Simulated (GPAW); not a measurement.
## PbF2 (Fluorocronite): plasmons and their dispersion

Wanted: the plasmon energy of PbF2 (Fluorocronite) and how it moves with q. The cell comes from an older database entry, whose edges can differ from later determinations, mostly by under a per cent.

Method: DFT, PBE, plane-wave PAW (GPAW data sets), scalar-relativistic, RPA, finite momentum transfer, in GPAW 26.7.0.

The database entry behind the starting cell differs from later determinations by our own check (0.1 to 0.3 % short, probably kX units), so it need not match the best structure at ambient conditions.

### Step 1. The structure

Symmetry: Fm-3m, No. 225, cubic system. The conventional cell has a = 5.927 Å, b = 5.927 Å, c = 5.927 Å, α = 90.00°, β = 90.00°, γ = 90.00°. Pb has 8 F at 2.57 Å nearest. Nearest to F lie 4 Pb at 2.57 Å. Farther neighbours and most contacts between anions are not listed.

As a file:

```xyz
3
Lattice="0.0000 2.9637 2.9637 2.9637 0.0000 2.9637 2.9637 2.9637 0.0000" Properties=species:S:1:pos:R:3 pbc="T T T"
Pb    0.0000    0.0000    0.0000
F     4.4455    4.4455    4.4455
F     1.4818    1.4818    1.4818
```

### Step 2. Bands for the response

The response needs many more empty bands than the density does.

This step: DFT, PBE, plane-wave PAW (GPAW data sets), scalar-relativistic, bands at fixed density (GPAW 26.7.0).

Contents of nscf.py:

```python
from ase.dft.bandgap import bandgap
from gpaw import GPAW, FermiDirac

calc = GPAW('gs.gpw').fixed_density(kpts={'size': (9, 9, 9), 'gamma': True}, nbands=59, convergence={'bands': 53},
                                    occupations=FermiDirac(0.001), txt='nscf.txt')
print('gap (eV)', bandgap(calc, output=None)[0])
print('direct gap (eV)', bandgap(calc, direct=True, output=None)[0])
print('top band over the Fermi level (eV)', min(calc.get_eigenvalues(kpt=k)[52] for k in range(len(calc.get_ibz_k_points()))) - calc.get_fermi_level())
calc.write('full.gpw', mode='all')
```

Run with:

```
$ OMP_NUM_THREADS=1 python nscf.py
```

Numbers of over 12 decimals in the logs are rounded to 6 here.

What it wrote:

```text
Diagonalizing LCAO Hamiltonian
Converting LCAO to pw mode
convergence criteria:
- Maximum integral of absolute [eigenst]ate change: 4e-08 eV^2 / valence electron
maximum number of iterations: 150

SCF iterations
|iter     |      energy | eigst |  dens |
|iter:   1||             | +3.70 |       |
|iter:   2||             | +2.47 |       |
|iter:   3||             | +1.42 |       |
[...]
|iter:  12||             | -6.76 |       |
|iter:  13||             | -7.25 |       |
|iter:  14||             | -7.67c|       |
SCF steps: 14
  __  _  _
 | _ |_)|_||  |
 |__||  | ||/\| - 26.7.0

Versions:
  Python: 3.12.14
  ASE:    3.29.0
  Numpy:  2.5.5
  Scipy:  1.18.1
  Libxc:  7.0.0

Input parameters:
  mode=PW(ecut=500.0),
  convergence={'bands': 53},
  gpts=array([24, 24, 24]),
  kpts=MonkhorstPack(size=(9, 9, 9), gamma=True),
  maxiter=150,
  nbands=59,
  occupations=Occupations(name='fermi-dirac', width=0.001, fixmagmom=False),
  parallel={},
  xc=XC(name='PBE')

--- standard output ---
gap (eV) 4.381144
direct gap (eV) 4.558854
top band over the Fermi level (eV) 42.491434
```

It took 90 s on 1 thread of Arm Neoverse V1, shared host; peak memory 0.21 GiB.

This step gave:

- gap on the k-mesh: 4.381 eV
- direct gap on the mesh: 4.559 eV

### Step 3. Loss at finite momentum

At finite momentum transfer the loss function −Im 1/ε shows plasmons and single-particle transitions.

This step: DFT, PBE, plane-wave PAW (GPAW data sets), scalar-relativistic, RPA, finite momentum transfer (GPAW 26.7.0).

Contents of eels.py:

```python
import numpy as np
from gpaw.response.df import DielectricFunction

df = DielectricFunction('full.gpw', frequencies={'type': 'nonlinear', 'domega0': 0.03, 'omega2': 8},
                        ecut=50,
                        eta=0.15,
                        nbands=53,
                        txt='df.txt')
for i, q_c in enumerate([[0.1111111111, 0.0000000000, 0.0000000000], [0.2222222222, 0.0000000000, 0.0000000000], [0.3333333333, 0.0000000000, 0.0000000000], [0.4444444444, 0.0000000000, 0.0000000000]]):
    df.get_eels_spectrum(xc='RPA', q_c=np.array(q_c), filename=f'eels_{i}.csv')
```

Run with:

```
$ OMP_NUM_THREADS=1 python eels.py
```

What it wrote:

```text
Using integrator: PointIntegrator
NonLinearFrequencyDescriptor(from 0.000 to 68.379 eV, 503 points)
Nonperiodic BCs:  [False False False]
Using integrator: PointIntegrator
NonLinearFrequencyDescriptor(from 0.000 to 68.379 eV, 503 points)
Nonperiodic BCs:  [False False False]

Calculating chi0 body with:
    Ground state adapter containing:
    Number of spins: 1
    Number of kpoints: 729
    Number of irreducible kpoints: 35
    Number of completely occupied states: 14
    Number of partially occupied states: 14

    Linear response parametrization:
    q_c: [0.1111111111, 0.0, 0.0]
    Number of frequency points: 503
    Planewave cutoff: 50.0
    Number of bands: 53
    Number of planewaves: 46
    Broadening (eta): 0.15

Integrating chi0 body.

Symmetries of q_c:
    Direct symmetries (Uq -> q): 6
    Indirect symmetries (TUq -> q): 0
In total 6 allowed symmetries.

165 groups of equivalent kpoints. 77.366255% reduction.

Integral kind: spectral function
```

It took 1.8 min on 1 thread; peak memory 0.28 GiB.

This step gave:

* centre of weight of the strongest loss peak in the window: 23.22 eV

The loss function −Im 1/ε(q,E) has structure finer than the step of the table below, so its rows give means over 1 eV, whole bins alone (the curve runs from 0 to 36 eV). Peaks (eV: height): q = 0.20 Å⁻¹ 11.7: 1.2, 14.7: 0.875, 20.3: 0.956, 23.2: 1.91; q = 0.41 Å⁻¹ 11.6: 1.11, 14.7: 0.756, 20.3: 0.846, 23.2: 1.73; q = 0.61 Å⁻¹ 11.4: 1.01, 14.7: 0.639, 20.3: 0.784, 23.2: 1.41; q = 0.82 Å⁻¹ 11.4: 0.977, 14.7: 0.595, 20.3: 0.722, 23.0: 1.18.

The momentum lies along (-0.58, 0.58, 0.58). The loss function −Im 1/ε(q,E) by energy loss; means over each step:

```tsv
energy loss (eV)	q = 0.20 Å⁻¹	q = 0.41 Å⁻¹	q = 0.61 Å⁻¹	q = 0.82 Å⁻¹
1	0.00106	9.8e-4	8.5e-4	7.0e-4
2	0.00230	0.00213	0.00184	0.00149
3	0.00413	0.00380	0.00323	0.00255
4	0.00896	0.00843	0.00685	0.00482
5	0.0501	0.0470	0.0334	0.0181
6	0.119	0.0882	0.0589	0.0353
7	0.152	0.130	0.107	0.0879
8	0.217	0.231	0.237	0.222
9	0.369	0.376	0.351	0.275
10	0.464	0.407	0.326	0.251
11	0.837	0.813	0.737	0.583
12	0.901	0.812	0.707	0.607
13	0.472	0.439	0.387	0.351
14	0.428	0.389	0.349	0.305
15	0.554	0.491	0.429	0.388
16	0.245	0.256	0.253	0.234
17	0.368	0.349	0.312	0.270
18	0.468	0.434	0.395	0.347
19	0.490	0.444	0.396	0.349
20	0.770	0.687	0.608	0.562
21	0.587	0.585	0.554	0.518
22	0.436	0.474	0.515	0.530
23	1.46	1.34	1.16	0.983
24	0.949	0.938	0.885	0.778
25	0.562	0.611	0.630	0.599
26	0.402	0.456	0.508	0.533
27	0.295	0.329	0.395	0.485
28	0.305	0.311	0.337	0.396
29	0.390	0.362	0.342	0.360
30	0.276	0.282	0.290	0.312
31	0.257	0.266	0.282	0.322
32	0.410	0.417	0.425	0.437
33	0.377	0.384	0.395	0.403
34	0.306	0.306	0.307	0.325
35	0.304	0.312	0.315	0.328
```

### Step 4. Summary of results

* centre of weight of the strongest loss peak in the window (loss at finite momentum, q = 0.20 per Å): 23.2 eV

What this shows: At q = 0.20 Å⁻¹ the loss function has distinct maxima near 11.7 eV, 14.7 eV, 20.3 eV and 23.1 eV. Loss at finite momentum: the centre of weight of the main loss peak, taken over the points above half height, moves from 23.2 eV at q = 0.20 Å⁻¹ to 23.4 eV at 0.82 Å⁻¹. Heights and fine structure depend on the k-mesh and the broadening typed. Spin-orbit coupling is left out although heavy atoms are present. The window ends at 36 eV, and stronger loss can lie above it. Excitons are missing, and the PBE gap sets the onset of loss too low as a rule.

[Machine, clock and banner lines and Python warnings are left out of the logs.]

[Logs are printed without paths, hosts, clocks, repeated set-up lines and the standing remarks that a program may print on its own settings, such as how far it seeks lower states.]

[Hosts, paths, dates, database ids (printed as entryN), source tags and the programs' standing remarks are cut or masked in the printed files.]
